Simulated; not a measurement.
# EuGe3Ir: parallel and opposed starts

Wanted: the moments of EuGe3Ir and the energy of each order that was tried.

Program: an electronic-structure code. Level of theory: PBEsol; plane-wave spin-polarised DFT, collinear, default PAW files, self-consistent single point. Results are calculated unless marked as measured.

## (1) Starting point

Symmetry: I4mm, No. 107, tetragonal system. The conventional cell has a = 4.472 Å, b = 4.472 Å, c = 10.135 Å, α = 90.00°, β = 90.00°, γ = 90.00°. Nearest to Eu lie 12 Ge at 3.28 to 3.42 Å and 5 Ir at 3.52 Å. Ge has 2 Ir at 2.47 Å and 6 Ge at 2.77 to 3.16 Å and 4 Eu at 3.34 to 3.42 Å nearest. Ge has 1 Ir at 2.40 Å and 4 Ge at 2.77 Å and 4 Eu at 3.28 Å nearest. Nearest to Ir lie 5 Ge at 2.40 to 2.47 Å and 5 Eu at 3.52 Å. Farther neighbours are not listed.

## (2) Run 1 (ferro +)

The first start has every moment pointing the same way.

Input file input.yaml:

```yaml
crystal:
  lattice:
    - [-2.236154, 2.236154, 5.067373]
    - [2.236154, -2.236154, 5.067373]
    - [2.236154, 2.236154, -5.067373]
  atoms:
    - { symbol: Eu, position: [0.000351, 0.000351, 0.0], spin: 7.0 }
    - { symbol: Ge, position: [0.245076, 0.745076, 0.5] }
    - { symbol: Ge, position: [0.745076, 0.245076, 0.5] }
    - { symbol: Ge, position: [0.584381, 0.584381, 0.0] }
    - { symbol: Ir, position: [0.347716, 0.347716, 0.0] }
magnetization:
  spin_polarized: true
kpoints:
  mp_grid: { grid: [10, 10, 10] }
hamiltonian:
  xc: pbesol
scf:
  occupations: { method: fermi_dirac, width: 0.05 }
  lower_state_search: "off"
checkpoint:
  write: ground.run
  compress: false
  write_wavefunctions: false
  write_every: 100000
```

Command:

```console
dft run input.yaml --threads 4 --pin off --max-ram 8192MiB --backend cpu --events-out ev --progress --plain --runs-dir out
```

Numbers of over 12 decimals in the logs are rounded to 6 here.

The log of the run:

```text
Engine: dft, aarch64-unknown-linux-gnu
Pseudopotentials: kind: paw
Pseudopotential: Eu, paw, valence charge 17, recommended cutoff 420 eV (normal), Eu.paw
Pseudopotential: Ge, paw, valence charge 14, recommended cutoff 420 eV (normal), Ge.paw
Pseudopotential: Ir, paw, valence charge 17, recommended cutoff 420 eV (normal), Ir.paw
Functional definition: PBEsol
  exchange = pbesol_x
  correlation = pbesol_c
Crystal: 5 atoms, lattice volume = 101.355 Å³
Basis set: ecut = 420 eV, 1985 PW (Γ)
Bands: 50, of which v1, the nominal top of the filled ones, is band 38 counted from 1 (37 counted from 0)
Symmetry: 8 space group operations
Space group: I4mm (ITA 107), of the structure as read, at distance tolerance 4.7e-5 Å
Magnetic group: BNS 107.227 (UNI 887), of the structure as read, at distance tolerance 4.7e-5 Å
k-points: 102 of 1000 (time reversal used)
Non-local potential: Eu, projectors of the file, l = 0: 3, l = 1: 2, l = 2: 2, l = 3: 3
Non-local potential: Ge, projectors of the file, l = 0: 2, l = 1: 2, l = 2: 3, l = 3: 1
Non-local potential: Ir, projectors of the file, l = 0: 3, l = 1: 2, l = 2: 2, l = 3: 1
PAW form: soft (Blöchl's): semilocal exchange-correlation on the pseudo side does not see the compensation charge
PAW frozen core: Eu, regenerated for the run's functional, and the local potential with it (the file was generated under x = pbe(κ = 0.804, μ = 0.219515), c = pbe(β = 0.066725))
PAW frozen core: Ge, regenerated for the run's functional, and the local potential with it (the file was generated under x = pbe(κ = 0.804, μ = 0.219515), c = pbe(β = 0.066725))
PAW frozen core: Ir, regenerated for the run's functional, and the local potential with it (the file was generated under x = pbe(κ = 0.804, μ = 0.219515), c = pbe(β = 0.066725))
PAW one-centre angular grid: Eu, 590 points (default); XC on 64 Gauss nodes
PAW one-centre angular grid: Ge, 590 points (default); XC on 64 Gauss nodes
PAW one-centre angular grid: Ir, 590 points (default); XC on 64 Gauss nodes
Initial density: superposition of atomic densities (chi_scale 0.1, normalization cell)
Starting moments: Σ|m| = 7 μB on 1 of 5 sites
Initial wavefunctions: pseudopotential atomic-orbital guess
Functional: x = pbesol(κ = 0.804, μ = 0.123457), c = pbesol(β = 0.046)
SCF iter   1: F=—  HF=-33225.528746 eV  |F-HF|=—  |Δ(HF+E_count)|=         —  Δρ=2.00e-1 (↑2.00e-1 ↓1.53e-1)  dr2=4.36e0  dr2_m=2.86e1  M=7.143 μB ∫|m|=7.365 μB  β_m=1.00  ethr=3.10e-3  ⟨swp⟩=6.1  Hψ=34157  notcnv=0  defer=1
preconditioner: auto → Kerker (q_TF=auto, 2.600 Å⁻¹)  [metal: Δε(μ)=0.021 eV  Ē_g=16.964 eV  σ=0.050 eV  W_gap=0.10  n_scr=32 (ndim 8)  ℏωp=30.0 eV  f_vac=0.000  D(μ)=1.67/eV (n_scr^D=10)]
spin=Collinear: Kerker preconditioning applied to the charge; magnetization (m = ρ↑ − ρ↓) channel mixes plain (no charge-response kernel on spin).
SCF iter   2: F=—  HF=-33218.959329 eV  |F-HF|=—  |Δ(HF+E_count)|=    6.57e0  Δρ=1.87e-2 (↑1.34e-2 ↓1.87e-2)  dr2=1.38e0  dr2_m=6.97e-2  M=6.649 μB ∫|m|=6.872 μB  β_m=0.30  ethr=3.10e-3  ⟨swp⟩=3.0  Hψ=25310  notcnv=0  defer=601
SCF iter   3: F=—  HF=-33222.976690 eV  |F-HF|=—  |Δ(HF+E_count)|=    4.02e0  Δρ=3.49e-2 (↑3.49e-2 ↓1.11e-2)  dr2=1.22e0  dr2_m=3.51e-1  M=6.947 μB ∫|m|=7.151 μB  β_m=1.00  ethr=1.81e-3  ⟨swp⟩=2.2  Hψ=16556  notcnv=0  defer=589
SCF iter   4: F=—  HF=-33224.763806 eV  |F-HF|=—  |Δ(HF+E_count)|=    1.79e0  Δρ=2.63e-2 (↑2.63e-2 ↓5.62e-3)  dr2=7.62e-1  dr2_m=1.84e-1  M=6.513 μB ∫|m|=6.704 μB  β_m=0.30  ethr=1.61e-3  ⟨swp⟩=3.0  Hψ=20599  notcnv=0  defer=596
SCF iter   5: F=—  HF=-33226.123820 eV  |F-HF|=—  |Δ(HF+E_count)|=    1.36e0  Δρ=2.32e-2 (↑2.32e-2 ↓4.01e-3)  dr2=6.61e-1  dr2_m=1.06e-1  M=6.920 μB ∫|m|=7.104 μB  β_m=1.00  ethr=1.00e-3  ⟨swp⟩=2.8  Hψ=18740  notcnv=0  defer=555
SCF iter   6: F=—  HF=-33226.710380 eV  |F-HF|=—  |Δ(HF+E_count)|=   5.87e-1  Δρ=4.97e-3 (↑4.97e-3 ↓3.05e-3)  dr2=4.78e-2  dr2_m=3.89e-3  M=6.791 μB ∫|m|=6.971 μB  β_m=1.00  ethr=8.69e-4  ⟨swp⟩=2.7  Hψ=19675  notcnv=0  defer=575
SCF iter   7: F=—  HF=-33226.999808 eV  |F-HF|=—  |Δ(HF+E_count)|=   2.89e-1  Δρ=2.38e-2 (↑2.38e-2 ↓1.82e-3)  dr2=6.12e-1  dr2_m=1.38e-1  M=6.529 μB ∫|m|=6.706 μB  β_m=0.30  ethr=6.30e-5  ⟨swp⟩=3.2  Hψ=21112  notcnv=0  defer=606
SCF iter   8: F=—  HF=-33227.074372 eV  |F-HF|=—  |Δ(HF+E_count)|=   7.46e-2  Δρ=1.79e-3 (↑6.43e-4 ↓1.79e-3)  dr2=3.01e-3  dr2_m=1.08e-3  M=6.720 μB ∫|m|=6.903 μB  β_m=1.00  ethr=6.30e-5  ⟨swp⟩=2.7  Hψ=16465  notcnv=0  defer=592
SCF iter   9: F=—  HF=-33227.122457 eV  |F-HF|=—  |Δ(HF+E_count)|=   4.81e-2  Δρ=3.29e-3 (↑3.29e-3 ↓5.06e-4)  dr2=9.50e-3  dr2_m=3.15e-3  M=6.761 μB ∫|m|=6.945 μB  β_m=1.00  ethr=3.97e-6  ⟨swp⟩=2.1  Hψ=17105  notcnv=0  defer=585
SCF iter  10: F=—  HF=-33227.151627 eV  |F-HF|=—  |Δ(HF+E_count)|=   2.92e-2  Δρ=6.93e-4 (↑6.93e-4 ↓3.68e-4)  dr2=1.04e-3  dr2_m=8.28e-5  M=6.746 μB ∫|m|=6.930 μB  β_m=1.00  ethr=3.97e-6  ⟨swp⟩=2.4  Hψ=16765  notcnv=0  defer=585
[...]
spin-set hold released at iteration 11 (site moments contracting): the magnetisation degrees of freedom join the quasi-Newton model from the next iteration; the mixer history was flushed
[...]
SCF iter  15: F=—  HF=-33227.183199 eV  |F-HF|=—  |Δ(HF+E_count)|=   1.95e-5  Δρ=2.81e-5 (↑2.81e-5 ↓1.96e-5)  dr2=6.34e-7  dr2_m=4.50e-7  M=6.738 μB ∫|m|=6.921 μB  β_m=0.74  ethr=3.19e-8  ⟨swp⟩=2.3  Hψ=16316  notcnv=0  defer=595
SCF iter  16: F=—  HF=-33227.183199 eV  |F-HF|=—  |Δ(HF+E_count)|=   3.16e-7  Δρ=3.96e-5 (↑3.96e-5 ↓9.41e-6)  dr2=1.26e-6  dr2_m=4.86e-7  M=6.738 μB ∫|m|=6.921 μB  β_m=0.74  ethr=8.34e-10  ⟨swp⟩=2.0  Hψ=16903  notcnv=0  defer=595
iter 17 met the thresholds in force, and the SCF goes on: an eigenvalue changes by 1.03 meV, over its tolerance of 0.50 meV (output.eigenvalues, Limitations)
SCF iter  17: F=-33227.183199 eV  HF=-33227.183199 eV  |F-HF|=5.61e-8  |Δ(HF+E_count)|=   5.71e-8  Δρ=4.67e-6 (↑3.94e-6 ↓4.67e-6)  dr2=8.46e-8  dr2_m=5.71e-9  M=6.738 μB ∫|m|=6.921 μB  β_m=0.87  ethr=1.32e-10  ⟨swp⟩=9.3  Hψ=37214  notcnv=0
iter 18 met the thresholds in force, and the SCF goes on: an eigenvalue changes by 1.45 meV, over its tolerance of 0.50 meV (output.eigenvalues, Limitations)
SCF iter  18: F=-33227.183199 eV  HF=-33227.183199 eV  |F-HF|=8.10e-8  |Δ(HF+E_count)|=   1.09e-8  Δρ=5.13e-6 (↑5.13e-6 ↓2.22e-6)  dr2=6.88e-8  dr2_m=4.01e-9  M=6.738 μB ∫|m|=6.922 μB  β_m=1.00  ethr=1.11e-10  ⟨swp⟩=1.0  Hψ=22895  notcnv=0
Mixer restart at iter 18: flushing history
SCF iter  19: F=-33227.183180 eV  HF=-33227.183200 eV  |F-HF|=2.04e-5  |Δ(HF+E_count)|=   1.11e-6  Δρ=1.20e-4 (↑1.20e-4 ↓1.46e-5)  dr2=1.93e-5  dr2_m=3.18e-6  M=6.737 μB ∫|m|=6.920 μB  β_m=1.00  ethr=9.06e-11  ⟨swp⟩=2.6  Hψ=17599  notcnv=0  κ⁻¹=1.0e0(r=1)
SCF iter  20: F=-33227.183199 eV  HF=-33227.183199 eV  |F-HF|=1.29e-7  |Δ(HF+E_count)|=   1.10e-6  Δρ=4.14e-6 (↑4.14e-6 ↓3.59e-6)  dr2=1.37e-7  dr2_m=9.06e-10  M=6.738 μB ∫|m|=6.921 μB  β_m=1.00  ethr=9.06e-11  ⟨swp⟩=2.0  Hψ=16629  notcnv=0  κ⁻¹=2.0e-3(r=2)
SCF iter  21: F=-33227.183199 eV  HF=-33227.183199 eV  |F-HF|=5.59e-8  |Δ(HF+E_count)|=   1.47e-8  Δρ=6.74e-6 (↑6.74e-6 ↓9.35e-7)  dr2=5.85e-8  dr2_m=1.03e-8  M=6.738 μB ∫|m|=6.921 μB  ethr=9.06e-11  ⟨swp⟩=2.9  Hψ=20401  notcnv=0
SCF 1 converged in 21 iterations: F = -33227.183199 eV  dr2 = 5.85e-8
  greatest PAW one-centre occupation: 1.000 electrons in one spin orbital (limit 2), on the Ir atom at site 4 (counted from 0), in its partial waves of l = 0
SCF converged after 21 iterations
an eigenvalue changed by more than its tolerance at an iteration that met the thresholds in force, so the SCF went on 2 times, its first undamped step at iteration 18: the last check found none over its tolerance
Magnetization: 6.7378 μB (41.3689 up, 34.6311 down)
Absolute magnetization: 6.9204 μB (∫|ρ↑−ρ↓|, with the PAW one-centre terms)
Spin contamination: 0.1218 ħ² per cell (⟨S²⟩ above its minimum at these occupations)
Per-site moments (μB) at R_I (Å): [(6.687482, 1.350963), (-0.010895, 1.017334), (-0.010895, 1.017334), (-0.00817461, 0.989398), (-0.031483, 0.989398)]
Free energy (F): -33227.183199 eV
Harris-Foulkes:  -33227.183199 eV  (|F-HF|=5.59e-8)
Internal energy: -33227.157008 eV  (E = F + TS)
E sigma→0 (E₀):  -33227.170104 eV
Entropy (-TS):   -0.026191 eV (-5.238 meV/atom)
Fermi energy:    13.239827 eV
--- Per-component energies (eV) ---
  E_band       = -497.683937
  E_kinetic    = 1312.580143
  E_local      = -10011.307073  (includes V_loc(G=0)·N_el)
  E_nonlocal   = 1802.817704
  E_hartree    = 4243.416673
  E_xc         = -670.149246
  E_vxc        = -699.840995  (∫ρ·V_xc dr)
  E_paw        = -21307.560390  (= ΣΔE_a)
  E_vpaw       = -1388.776132  (= ΣTr[D̂ρ^β])
  E_aug_tail   = 0.001052  (compensation charges beyond the density's cutoff)
  E_ewald      = -8600.561797
  E_core_change = 3.605925  (= ΣΔE_core)
  E_smearing   = -0.026191  (= −TS)
  E_closure    = -0.000000  (closes the sum)
  Σ components = -33227.183199   (vs F -33227.183199, Δ=0.00e0)
```

Wall time 76 s (4 threads of Arm Neoverse V1, shared host); peak memory 0.93 GiB.

In the SCF lines HF is the Harris–Foulkes energy and dr2 the Hartree energy of the density residual, in eV; the loop may stop once dr2 is under the threshold and the program's other checks hold. Hψ counts applications of the Hamiltonian.

Site moment by atom:

```
atom  site moment (μB)
 Eu1              6.69
 Ge2             -0.01
 Ge3             -0.01
 Ge4             -0.01
 Ir5             -0.03
```

The run ends ferromagnetic, with moments up to 6.69 μB.

## (3) Order 2, typed as antiferro q=(0,0,1/2) +−

Wavevectors q are in fractions of the reciprocal vectors of the first cell as typed.

Opposed moments come next; the k mesh has the same density, so that energies compare.

The cell is doubled to 10 atoms to hold this order.

input.yaml, the sections that differ from step 2:

```yaml
crystal:
  lattice:
    - [-2.236154, 2.236154, 5.067373]
    - [2.236154, -2.236154, 5.067373]
    - [4.472308, 4.472308, -10.134746]
  atoms:
    - { symbol: Eu, position: [0.000351, 0.000351, 0.0], spin: 7.0 }
    - { symbol: Eu, position: [0.000351, 0.000351, 0.5], spin: -7.0 }
    - { symbol: Ge, position: [0.245076, 0.745076, 0.25] }
    - { symbol: Ge, position: [0.245076, 0.745076, 0.75] }
    - { symbol: Ge, position: [0.745076, 0.245076, 0.25] }
    - { symbol: Ge, position: [0.745076, 0.245076, 0.75] }
    - { symbol: Ge, position: [0.584381, 0.584381, 0.0] }
    - { symbol: Ge, position: [0.584381, 0.584381, 0.5] }
    - { symbol: Ir, position: [0.347716, 0.347716, 0.0] }
    - { symbol: Ir, position: [0.347716, 0.347716, 0.5] }
kpoints:
  mp_grid: { grid: [10, 10, 5] }
# magnetization, hamiltonian, scf, checkpoint: as in step 2
```

The log of the run:

```text
[...]
Crystal: 10 atoms, lattice volume = 202.711 Å³
Basis set: ecut = 420 eV, 3943 PW (Γ)
Bands: 100, of which v1, the nominal top of the filled ones, is band 76 counted from 1 (75 counted from 0)
Symmetry: 4 space group operations
[...]
k-points: 93 of 500 (time reversal used)
[...]
Starting moments: Σ|m| = 14 μB on 2 of 10 sites
Starting magnetic order: antiferromagnet; a translation exchanges its spin sublattices: spin-degenerate at every k-point
[...]
SCF iter   1: F=—  HF=-66451.146572 eV  |F-HF|=—  |Δ(HF+E_count)|=         —  Δρ=1.78e-1 (↑1.78e-1 ↓1.78e-1)  dr2=8.69e0  dr2_m=5.72e1  M=0.000 μB ∫|m|=14.695 μB  β_m=1.00  ethr=3.10e-3  ⟨swp⟩=5.4  Hψ=30116  notcnv=0  defer=419
[...]
SCF iter  19: F=-66454.371051 eV  HF=-66454.371051 eV  |F-HF|=1.14e-9  |Δ(HF+E_count)|=   1.61e-8  Δρ=4.07e-7 (↑4.07e-7 ↓4.07e-7)  dr2=2.52e-9  dr2_m=4.88e-11  M=0.000 μB ∫|m|=13.844 μB  ethr=6.58e-11  ⟨swp⟩=10.5  Hψ=38617  notcnv=0
SCF 1 converged in 19 iterations: F = -66454.371051 eV  dr2 = 2.52e-9
[...]
SCF converged after 19 iterations
Magnetization: 0.0000 μB (76.0000 up, 76.0000 down)
Absolute magnetization: 13.8481 μB (∫|ρ↑−ρ↓|, with the PAW one-centre terms)
[...]
Per-site moments (μB) at R_I (Å): [(6.698296, 1.350963), (-6.698296, 1.350963), (4.8938748389601e-17, 1.017334), (-1.7459344686578513e-16, 1.017334), (-2.441680067917403e-17, 1.017334), (-1.5446309924217523e-16, 1.017334), (0.00194005, 0.989398), (-0.00194005, 0.989398), (-0.012225, 0.989398), (0.012225, 0.989398)]
Free energy (F): -66454.371051 eV
[...]
Internal energy: -66454.320127 eV  (E = F + TS)
E sigma→0 (E₀):  -66454.345589 eV
Entropy (-TS):   -0.050925 eV (-5.092 meV/atom)
Fermi energy:    13.252039 eV
[...]
```

It took 1.9 min on 4 threads; peak memory 2.2 GiB.

Site moment by atom:

```
atom  site moment (μB)
 Eu1              6.70
 Eu2             -6.70
 Ge3              0.00
 Ge4              0.00
 Ge5              0.00
 Ge6              0.00
 Ge7              0.00
 Ge8              0.00
 Ir9             -0.01
Ir10              0.01
```

The run ends antiferromagnetic, with moments up to 6.70 μB, 0.465 meV an atom below the first run in free energy.

(Part 1 of 2 ends here.)

[Logs and program files are shortened in this print: banners, set-up blocks, solver, clock and traceback lines can be left out without a mark of their own.]

[Logs are printed without paths, hosts, clocks, repeated set-up lines and the standing remarks that a program may print on its own settings, such as how far it seeks lower states.]

[Hosts, paths, dates, database ids (printed as entryN), source tags and the programs' standing remarks are cut or masked in the printed files.]

[Where a cell is said to come from a database of computed structures, the database is the Materials Project.]
